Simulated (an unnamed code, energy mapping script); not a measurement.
## GdIn: energy mapping under PBE+U (6 eV)

Wanted: the magnetic order of GdIn, its couplings and an estimate of its ordering temperature, by PBE+U (6 eV).

Calculated with the unnamed code; PBE with U = 6 eV on Gd f, ortho-atomic projectors; plane waves, U on orthogonalised atomic orbitals unless named otherwise, collinear spin, no spin–orbit coupling.

This is a report of a sequence of runs, with most program output left out.

## (1) The structure

Symmetry: P4/mmm, No. 123, tetragonal system. The conventional cell has a = 3.830 Å, b = 3.830 Å, c = 3.640 Å, α = 90.00°, β = 90.00°, γ = 90.00°. Nearest to Gd lie 8 In at 3.26 Å and 2 Gd at 3.64 Å. Nearest to In lie 8 Gd at 3.26 Å and 2 In at 3.64 Å. Farther neighbours are not listed.

A Hubbard U penalises fractional filling of the shell. It raises the cost of virtual hops to the neighbours, so couplings that rest on such hops usually weaken.

## (2) Probe run

One run in the crystal's own cell, under PBE with U = 5.4 eV on Gd f, ortho-atomic projectors, shows which elements keep a moment. Transition or f elements with 0.3 μB or more enter the spin model; moments induced on other atoms do not.

File input.yaml:

```yaml
crystal:
  lattice:
    - [3.83, 0.0, 0.0]
    - [0.0, 3.83, 0.0]
    - [0.0, 0.0, 3.64]
  atoms:
    - { symbol: Gd, position: [0.0, 0.0, 0.0], spin: 7.0 }
    - { symbol: In, position: [0.5, 0.5, 0.5] }
magnetization:
  spin_polarized: true
kpoints:
  mp_grid: { grid: [10, 10, 11] }
hamiltonian:
  xc: pbe
  hubbard:
    sites: [{ species: Gd, l: f, u_eff: 5.4 }]
    projectors: ortho-atomic
scf:
  occupations: { method: fermi_dirac, width: 0.1 }
output:
  eigenvalues: true
```

Launch:

```sh
$ dft run input.yaml --threads 4 --pin off --max-ram 8192MiB --backend cpu --events-out ev --progress --plain --runs-dir out
```

Wall time 7 s (4 threads of Arm Neoverse V2, shared host); peak memory 0.62 GiB.

Spin moment in the sphere by atom:

```
atom  spin moment in the sphere (μB)
 Gd1                            7.24
 In2                           -0.03
```

The run ends ferromagnetic; Gd carries the moments.

## (3) One set of occupation matrices for all orders

A corrected shell can settle in several orbital fillings. One parallel run, with an occupation width a fifth wider than the orders use, therefore is to supply the occupation matrices. All orders start from them.

input.yaml, the sections that differ from step 2:

```yaml
hamiltonian:
  xc: pbe
  hubbard:
    sites: [{ species: Gd, l: f, u_eff: 6.0 }]
    projectors: ortho-atomic
scf:
  occupations: { method: fermi_dirac, width: 0.12 }
# crystal, magnetization, kpoints, output: as in step 2
```

Elapsed: 8 s, on 4 threads; peak memory 0.62 GiB.

Numbers from this step:

```yaml
final_state: ferromagnetic
electrons_in_the_corrected_shells: 7.009 e
largest_moment: 7.245 μB
```

## (4) Order 1: parallel, cell A of 4 atoms

The parallel order is the zero of energy for this cell and mesh.

File input.yaml:

```yaml
crystal:
  lattice:
    - [3.83, 0.0, 0.0]
    - [0.0, 3.83, 3.64]
    - [0.0, -3.83, 3.64]
  atoms:
    - { symbol: Gd, position: [0.0, 0.0, 0.0], spin: 7.0 }
    - { symbol: Gd, position: [0.0, 0.5, 0.5], spin: 7.0 }
    - { symbol: In, position: [0.5, 0.5, 0.0] }
    - { symbol: In, position: [0.5, 0.0, 0.5] }
magnetization:
  spin_polarized: true
kpoints:
  mp_grid: { grid: [10, 8, 8] }
hamiltonian:
  xc: pbe
  hubbard:
    sites:
      - { species: Gd, l: f, u_eff: 6.0 }
      - { site: 0, l: f, u_eff: 6.0, starting_ns: [{ spin: up, occupation_matrix: gd1_major }, { spin: down, occupation_matrix: gd1_minor }] }
      - { site: 1, l: f, u_eff: 6.0, starting_ns: [{ spin: up, occupation_matrix: gd1_major }, { spin: down, occupation_matrix: gd1_minor }] }
    projectors: ortho-atomic
    occupation_matrices:
      gd1_major:
        matrix:
          - [0.999, 0.0, 0.0, 0.0, 0.0, 0.0, 0.0]
          - [0.0, 0.999, 0.0, 0.0, 0.0, 0.0, 0.0]
          - [0.0, 0.0, 0.999, 0.0, 0.0, 0.0, 0.0]
          - [0.0, 0.0, 0.0, 0.999, 0.0, 0.0, 0.0]
          - [0.0, 0.0, 0.0, 0.0, 0.999, 0.0, 0.0]
          - [0.0, 0.0, 0.0, 0.0, 0.0, 0.999, 0.0]
          - [0.0, 0.0, 0.0, 0.0, 0.0, 0.0, 0.999]
      gd1_minor:
        matrix:
          - [0.001, 0.0, 0.0, 0.0, 0.0, 0.0, 0.0]
          - [0.0, 0.003, 0.0, 0.0, 0.0, 0.001, 0.0]
          - [0.0, 0.0, 0.003, 0.0, 0.0, 0.0, -0.001]
          - [0.0, 0.0, 0.0, 0.004, 0.0, 0.0, 0.0]
          - [0.0, 0.0, 0.0, 0.0, 0.003, 0.0, 0.0]
          - [0.0, 0.001, 0.0, 0.0, 0.0, 0.002, 0.0]
          - [0.0, 0.0, -0.001, 0.0, 0.0, 0.0, 0.002]
scf:
  occupations: { method: fermi_dirac, width: 0.1 }
output:
  eigenvalues: true
  write_density: true
  write_potential: true
  elf: true
  volumetric_format: npy
```

Run time: 34 s. Hardware: 4 threads; peak memory 1.2 GiB.

Spin moment in the sphere by atom:

| atom | spin moment in the sphere (μB) |
| --- | --- |
| Gd1 | 7.24 |
| Gd2 | 7.24 |
| In3 | -0.03 |
| In4 | -0.03 |

The run ends ferromagnetic.

Spin density in the ac plane at fractional y = 0.000, with atoms of Gd and In within 0.2 Å of it.

Values in e/Å³, 19 rows by 14 columns, each cell a mean:
```
11  7  2  0  0  0  0  0  0  0  0  1  3  8
 4  3  1  0  0  0  0  0  0  0  0  0  1  3
 1  0  0  0  0  0  0  0  0  0  0  0  0  0
 0  0  0  0  0  0  0  0  0  0  0  0  0  0
 0  0  0  0  0  0  0  0  0  0  0  0  0  0
 0  0  0  0  0  0  0  0  0  0  0  0  0  0
 0  0  0  0  0  0  0  0  0  0  0  0  0  0
 0  0  0  0  0  0  0  0  0  0  0  0  0  0
 0  0  0  0  0  0  0  0  0  0  0  0  0  0
 0  0  0  0  0  0  0  0  0  0  0  0  0  0
 0  0  0  0  0  0  0  0  0  0  0  0  0  0
 0  0  0  0  0  0  0  0  0  0  0  0  0  0
 0  0  0  0  0  0  0  0  0  0  0  0  0  0
 0  0  0  0  0  0  0  0  0  0  0  0  0  0
 0  0  0  0  0  0  0  0  0  0  0  0  0  0
 0  0  0  0  0  0  0  0  0  0  0  0  0  0
 2  2  0  0  0  0  0  0  0  0  0  0  1  2
 9  6  2  0  0  0  0  0  0  0  0  0  3  7
14  9  3  0  0  0  0  0  0  0  0  1  4 11
```
Columns run along a (3.8 Å), rows up along c (5.3 Å). Atoms in or near the plane, at fractional coordinates: Gd at (0.00, 0.00), In at (0.50, 0.50).

ELF in the ac plane at fractional y = 0.000, with atoms of Gd and In within 0.2 Å of it. It is the smooth field of the valence electrons, not physical close to the nuclei.

Ten even steps from '0' (0.00) to '9' (0.82), each cell a mean:
```
68983112114898
99962123213799
88631234311378
43211344421124
11123433433111
22333333333322
44433322333444
55433210123345
55433100013345
55332100013345
55433100023345
44433322233344
22333333333332
11123333333211
32112344431123
87421234311257
99852123212699
79973112114898
27984112115995
```
Columns run along a (3.8 Å), rows up along c (5.3 Å). Atoms in or near the plane, at fractional coordinates: Gd at (0.00, 0.00), In at (0.50, 0.50).

## (5) Compensated +− start in cell A (4 atoms)

This order reverses 2 of the 2 neighbours at 3.64 Å, 2 of the 4 neighbours at 3.83 Å and 4 of the 8 neighbours at 5.28 Å, counted for an average magnetic atom.

input.yaml, as its differences from that of step 4:

```diff
@@ -7,3 +7,3 @@
     - { symbol: Gd, position: [0.0, 0.0, 0.0], spin: 7.0 }
-    - { symbol: Gd, position: [0.0, 0.5, 0.5], spin: 7.0 }
+    - { symbol: Gd, position: [0.0, 0.5, 0.5], spin: -7.0 }
     - { symbol: In, position: [0.5, 0.5, 0.0] }
@@ -20,3 +20,3 @@
       - { site: 0, l: f, u_eff: 6.0, starting_ns: [{ spin: up, occupation_matrix: gd1_major }, { spin: down, occupation_matrix: gd1_minor }] }
-      - { site: 1, l: f, u_eff: 6.0, starting_ns: [{ spin: up, occupation_matrix: gd1_major }, { spin: down, occupation_matrix: gd1_minor }] }
+      - { site: 1, l: f, u_eff: 6.0, starting_ns: [{ spin: up, occupation_matrix: gd1_minor }, { spin: down, occupation_matrix: gd1_major }] }
     projectors: ortho-atomic
```

Wall time 18 s (4 threads); peak memory 1.2 GiB.

Spin moment in the sphere by atom:

```
atom  spin moment in the sphere (μB)
 Gd1                            7.22
 Gd2                           -7.22
 In3                            0.00
 In4                            0.00
```

The run ends antiferromagnetic, 0.50 meV a magnetic atom below the parallel order of its cell (energies taken at zero occupation width, not the printed F).

Spin density in the ac plane at fractional y = 0.000, with atoms of Gd and In within 0.2 Å of it.

Values in e/Å³, 19 rows by 14 columns, each cell a mean:
```
11  7  2  0  0  0  0  0  0  0  0  1  3  8
 4  3  1  0  0  0  0  0  0  0  0  0  1  3
 1  0  0  0  0  0  0  0  0  0  0  0  0  0
 0  0  0  0  0  0  0  0  0  0  0  0  0  0
 0  0  0  0  0  0  0  0  0  0  0  0  0  0
 0  0  0  0  0  0  0  0  0  0  0  0  0  0
 0  0  0  0  0  0  0  0  0  0  0  0  0  0
 0  0  0  0  0  0  0  0  0  0  0  0  0  0
 0  0  0  0  0  0  0  0  0  0  0  0  0  0
 0  0  0  0  0  0  0  0  0  0  0  0  0  0
 0  0  0  0  0  0  0  0  0  0  0  0  0  0
 0  0  0  0  0  0  0  0  0  0  0  0  0  0
 0  0  0  0  0  0  0  0  0  0  0  0  0  0
 0  0  0  0  0  0  0  0  0  0  0  0  0  0
 0  0  0  0  0  0  0  0  0  0  0  0  0  0
 0  0  0  0  0  0  0  0  0  0  0  0  0  0
 2  2  0  0  0  0  0  0  0  0  0  0  1  2
 9  6  2  0  0  0  0  0  0  0  0  0  3  7
14  9  3  0  0  0  0  0  0  0  0  1  4 11
```
Columns run along a (3.8 Å), rows up along c (5.3 Å). Atoms in or near the plane, at fractional coordinates: Gd at (0.00, 0.00), In at (0.50, 0.50).

ELF in the ac plane at fractional y = 0.000, with atoms of Gd and In within 0.2 Å of it. It is the smooth field of the valence electrons, not physical close to the nuclei.

Values, 19 rows by 14 columns, each cell a mean:
```
0.50 0.72 0.82 0.66 0.31 0.12 0.16 0.21 0.14 0.15 0.41 0.73 0.82 0.66
0.80 0.82 0.76 0.51 0.20 0.12 0.20 0.25 0.17 0.12 0.27 0.60 0.80 0.82
0.74 0.69 0.51 0.25 0.12 0.17 0.28 0.34 0.26 0.14 0.14 0.32 0.59 0.71
0.40 0.33 0.20 0.12 0.16 0.28 0.36 0.39 0.35 0.24 0.14 0.13 0.24 0.35
0.14 0.13 0.13 0.19 0.28 0.33 0.33 0.32 0.33 0.32 0.25 0.16 0.12 0.13
0.18 0.20 0.27 0.32 0.30 0.27 0.26 0.26 0.26 0.28 0.31 0.31 0.24 0.20
0.34 0.36 0.37 0.31 0.27 0.27 0.25 0.23 0.26 0.27 0.27 0.34 0.37 0.35
0.46 0.44 0.36 0.27 0.27 0.19 0.08 0.05 0.10 0.23 0.26 0.28 0.40 0.45
0.48 0.45 0.33 0.25 0.25 0.10 0.01 0.00 0.02 0.16 0.26 0.26 0.38 0.46
0.48 0.45 0.33 0.25 0.24 0.09 0.01 0.00 0.01 0.14 0.26 0.26 0.37 0.46
0.47 0.44 0.35 0.26 0.26 0.16 0.06 0.03 0.07 0.21 0.26 0.28 0.39 0.45
0.40 0.40 0.38 0.29 0.27 0.26 0.20 0.17 0.21 0.27 0.27 0.32 0.40 0.40
0.22 0.24 0.30 0.33 0.29 0.27 0.27 0.27 0.27 0.27 0.30 0.33 0.28 0.23
0.12 0.12 0.16 0.24 0.31 0.31 0.29 0.29 0.30 0.32 0.29 0.21 0.14 0.12
0.29 0.24 0.15 0.12 0.19 0.31 0.37 0.38 0.36 0.27 0.16 0.12 0.18 0.26
0.67 0.60 0.41 0.19 0.12 0.20 0.31 0.36 0.29 0.16 0.12 0.25 0.48 0.63
0.82 0.81 0.70 0.43 0.17 0.13 0.22 0.28 0.19 0.12 0.22 0.52 0.76 0.81
0.61 0.76 0.81 0.64 0.28 0.12 0.17 0.22 0.15 0.14 0.38 0.71 0.82 0.72
0.21 0.60 0.82 0.71 0.35 0.12 0.15 0.20 0.14 0.16 0.46 0.77 0.80 0.49
```
Columns run along a (3.8 Å), rows up along c (5.3 Å). Atoms in or near the plane, at fractional coordinates: Gd at (0.00, 0.00), In at (0.50, 0.50).

## (6) Parallel start in cell B (4 atoms)

The parallel order again, as the reference for this cell.

This run holds the same structure in another cell (a 3.830 → 5.284 Å, β 90.0 → 118.3°, γ 90.0 → 118.3°).

input.yaml, as its differences from that of step 5:

```diff
@@ -2,10 +2,10 @@
   lattice:
-    - [3.83, 0.0, 0.0]
-    - [0.0, 3.83, 3.64]
-    - [0.0, -3.83, 3.64]
+    - [3.83, 0.0, 3.64]
+    - [0.0, -3.83, -3.64]
+    - [0.0, 3.83, -3.64]
   atoms:
+    - { symbol: Gd, position: [0.0, 0.5, 0.5], spin: 7.0 }
     - { symbol: Gd, position: [0.0, 0.0, 0.0], spin: 7.0 }
-    - { symbol: Gd, position: [0.0, 0.5, 0.5], spin: -7.0 }
-    - { symbol: In, position: [0.5, 0.5, 0.0] }
-    - { symbol: In, position: [0.5, 0.0, 0.5] }
+    - { symbol: In, position: [0.5, 0.25, 0.75] }
+    - { symbol: In, position: [0.5, 0.75, 0.25] }
 magnetization:
@@ -13,3 +13,3 @@
 kpoints:
-  mp_grid: { grid: [10, 8, 8] }
+  mp_grid: { grid: [10, 10, 10] }
 hamiltonian:
@@ -20,3 +20,3 @@
       - { site: 0, l: f, u_eff: 6.0, starting_ns: [{ spin: up, occupation_matrix: gd1_major }, { spin: down, occupation_matrix: gd1_minor }] }
-      - { site: 1, l: f, u_eff: 6.0, starting_ns: [{ spin: up, occupation_matrix: gd1_minor }, { spin: down, occupation_matrix: gd1_major }] }
+      - { site: 1, l: f, u_eff: 6.0, starting_ns: [{ spin: up, occupation_matrix: gd1_major }, { spin: down, occupation_matrix: gd1_minor }] }
     projectors: ortho-atomic
@@ -45,5 +45 @@
   eigenvalues: true
-  write_density: true
-  write_potential: true
-  elf: true
-  volumetric_format: npy
```

It took 25 s on 4 threads; peak memory 1.1 GiB; 94 s of CPU time.

The run ends ferromagnetic. For each magnetic atom its energy differs from the parallel run of the first cell by -1.06 meV, an error that one common reference would have brought in.

## (7) Run 4 (compensated +−; cell B, 4 atoms)

This order reverses 2 of the 2 neighbours at 3.64 Å, 4 of the 4 neighbours at 3.83 Å and 0 of the 8 neighbours at 5.28 Å, counted for an average magnetic atom.

input.yaml, as its differences from that of step 6:

```diff
@@ -7,3 +7,3 @@
     - { symbol: Gd, position: [0.0, 0.5, 0.5], spin: 7.0 }
-    - { symbol: Gd, position: [0.0, 0.0, 0.0], spin: 7.0 }
+    - { symbol: Gd, position: [0.0, 0.0, 0.0], spin: -7.0 }
     - { symbol: In, position: [0.5, 0.25, 0.75] }
@@ -20,3 +20,3 @@
       - { site: 0, l: f, u_eff: 6.0, starting_ns: [{ spin: up, occupation_matrix: gd1_major }, { spin: down, occupation_matrix: gd1_minor }] }
-      - { site: 1, l: f, u_eff: 6.0, starting_ns: [{ spin: up, occupation_matrix: gd1_major }, { spin: down, occupation_matrix: gd1_minor }] }
+      - { site: 1, l: f, u_eff: 6.0, starting_ns: [{ spin: up, occupation_matrix: gd1_minor }, { spin: down, occupation_matrix: gd1_major }] }
     projectors: ortho-atomic
```

Wall time 13 s (4 threads); peak memory 1.1 GiB; 49 s of CPU time.

The run ends antiferromagnetic, 9.62 meV a magnetic atom above the parallel order of its cell (energies taken at zero occupation width, not the printed F).

## (8) Run 5 (parallel; cell C, 4 atoms)

A new cell needs its own zero of energy.

This run holds the same structure in another cell (a 5.284 → 3.640 Å, b 5.284 → 3.830 Å, c 5.284 → 7.660 Å, α 92.9 → 90.0°, β 118.3 → 90.0°, γ 118.3 → 90.0°).

input.yaml, as its differences from that of step 7:

```diff
@@ -2,10 +2,10 @@
   lattice:
-    - [3.83, 0.0, 3.64]
-    - [0.0, -3.83, -3.64]
-    - [0.0, 3.83, -3.64]
+    - [0.0, 0.0, 3.64]
+    - [3.83, 0.0, 0.0]
+    - [0.0, 7.66, 0.0]
   atoms:
-    - { symbol: Gd, position: [0.0, 0.5, 0.5], spin: 7.0 }
-    - { symbol: Gd, position: [0.0, 0.0, 0.0], spin: -7.0 }
-    - { symbol: In, position: [0.5, 0.25, 0.75] }
-    - { symbol: In, position: [0.5, 0.75, 0.25] }
+    - { symbol: Gd, position: [0.0, 0.0, 0.0], spin: 7.0 }
+    - { symbol: Gd, position: [0.0, 0.0, 0.5], spin: 7.0 }
+    - { symbol: In, position: [0.5, 0.5, 0.25] }
+    - { symbol: In, position: [0.5, 0.5, 0.75] }
 magnetization:
@@ -13,3 +13,3 @@
 kpoints:
-  mp_grid: { grid: [10, 10, 10] }
+  mp_grid: { grid: [11, 10, 5] }
 hamiltonian:
@@ -20,3 +20,3 @@
       - { site: 0, l: f, u_eff: 6.0, starting_ns: [{ spin: up, occupation_matrix: gd1_major }, { spin: down, occupation_matrix: gd1_minor }] }
-      - { site: 1, l: f, u_eff: 6.0, starting_ns: [{ spin: up, occupation_matrix: gd1_minor }, { spin: down, occupation_matrix: gd1_major }] }
+      - { site: 1, l: f, u_eff: 6.0, starting_ns: [{ spin: up, occupation_matrix: gd1_major }, { spin: down, occupation_matrix: gd1_minor }] }
     projectors: ortho-atomic
```

Run time: 27 s. Hardware: 4 threads; peak memory 1.1 GiB; 1.7 min of CPU time.

The run ends ferromagnetic. For each magnetic atom its energy differs from the parallel run of the first cell by -0.73 meV, an error that one common reference would have brought in.

## (9) Compensated +− start in cell C (4 atoms)

This order reverses 0 of the 2 neighbours at 3.64 Å, 2 of the 4 neighbours at 3.83 Å and 4 of the 8 neighbours at 5.28 Å, counted for an average magnetic atom.

input.yaml, as its differences from that of step 8:

```diff
@@ -7,3 +7,3 @@
     - { symbol: Gd, position: [0.0, 0.0, 0.0], spin: 7.0 }
-    - { symbol: Gd, position: [0.0, 0.0, 0.5], spin: 7.0 }
+    - { symbol: Gd, position: [0.0, 0.0, 0.5], spin: -7.0 }
     - { symbol: In, position: [0.5, 0.5, 0.25] }
@@ -20,3 +20,3 @@
       - { site: 0, l: f, u_eff: 6.0, starting_ns: [{ spin: up, occupation_matrix: gd1_major }, { spin: down, occupation_matrix: gd1_minor }] }
-      - { site: 1, l: f, u_eff: 6.0, starting_ns: [{ spin: up, occupation_matrix: gd1_major }, { spin: down, occupation_matrix: gd1_minor }] }
+      - { site: 1, l: f, u_eff: 6.0, starting_ns: [{ spin: up, occupation_matrix: gd1_minor }, { spin: down, occupation_matrix: gd1_major }] }
     projectors: ortho-atomic
```

Wall time 12 s (4 threads); peak memory 1.1 GiB.

The run ends antiferromagnetic, 36.05 meV a magnetic atom below the parallel order of its cell (energies taken at zero occupation width, not the printed F).

## (10) Run 7 (parallel; cell D, 4 atoms)

This run holds the same structure in another cell (a 3.640 → 3.830 Å, c 7.660 → 7.280 Å).

input.yaml, as its differences from that of step 9:

```diff
@@ -2,8 +2,8 @@
   lattice:
-    - [0.0, 0.0, 3.64]
     - [3.83, 0.0, 0.0]
-    - [0.0, 7.66, 0.0]
+    - [0.0, 3.83, 0.0]
+    - [0.0, 0.0, 7.28]
   atoms:
     - { symbol: Gd, position: [0.0, 0.0, 0.0], spin: 7.0 }
-    - { symbol: Gd, position: [0.0, 0.0, 0.5], spin: -7.0 }
+    - { symbol: Gd, position: [0.0, 0.0, 0.5], spin: 7.0 }
     - { symbol: In, position: [0.5, 0.5, 0.25] }
@@ -13,3 +13,3 @@
 kpoints:
-  mp_grid: { grid: [11, 10, 5] }
+  mp_grid: { grid: [10, 10, 6] }
 hamiltonian:
@@ -20,3 +20,3 @@
       - { site: 0, l: f, u_eff: 6.0, starting_ns: [{ spin: up, occupation_matrix: gd1_major }, { spin: down, occupation_matrix: gd1_minor }] }
-      - { site: 1, l: f, u_eff: 6.0, starting_ns: [{ spin: up, occupation_matrix: gd1_minor }, { spin: down, occupation_matrix: gd1_major }] }
+      - { site: 1, l: f, u_eff: 6.0, starting_ns: [{ spin: up, occupation_matrix: gd1_major }, { spin: down, occupation_matrix: gd1_minor }] }
     projectors: ortho-atomic
```

Run time: 21 s. Hardware: 4 threads; peak memory 0.96 GiB; 79 s of CPU time.

The run ends ferromagnetic. For each magnetic atom its energy differs from the parallel run of the first cell by -0.06 meV, an error that one common reference would have brought in.

## (11) Order 8: compensated +−, cell D of 4 atoms

This order reverses 2 of the 2 neighbours at 3.64 Å, 0 of the 4 neighbours at 3.83 Å and 8 of the 8 neighbours at 5.28 Å, counted for an average magnetic atom.

input.yaml, as its differences from that of step 10:

```diff
@@ -7,3 +7,3 @@
     - { symbol: Gd, position: [0.0, 0.0, 0.0], spin: 7.0 }
-    - { symbol: Gd, position: [0.0, 0.0, 0.5], spin: 7.0 }
+    - { symbol: Gd, position: [0.0, 0.0, 0.5], spin: -7.0 }
     - { symbol: In, position: [0.5, 0.5, 0.25] }
@@ -20,3 +20,3 @@
       - { site: 0, l: f, u_eff: 6.0, starting_ns: [{ spin: up, occupation_matrix: gd1_major }, { spin: down, occupation_matrix: gd1_minor }] }
-      - { site: 1, l: f, u_eff: 6.0, starting_ns: [{ spin: up, occupation_matrix: gd1_major }, { spin: down, occupation_matrix: gd1_minor }] }
+      - { site: 1, l: f, u_eff: 6.0, starting_ns: [{ spin: up, occupation_matrix: gd1_minor }, { spin: down, occupation_matrix: gd1_major }] }
     projectors: ortho-atomic
```

Run time: 9.6 s. Hardware: 4 threads; peak memory 0.94 GiB; 37 s of CPU time.

The run ends antiferromagnetic, 24.55 meV a magnetic atom below the parallel order of its cell (energies taken at zero occupation width, not the printed F).

(Part 1 of 2 ends here.)

[Logs and program files are shortened in this print: banners, set-up blocks, solver, clock and traceback lines can be left out without a mark of their own.]

[Logs are printed without paths, hosts, clocks, repeated set-up lines and the standing remarks that a program may print on its own settings, such as how far it seeks lower states.]

[Hosts, paths, dates, database ids (printed as entryN), source tags and the programs' standing remarks are cut or masked in the printed files.]

[Where a cell is said to come from a database of computed structures, the database is the Materials Project.]
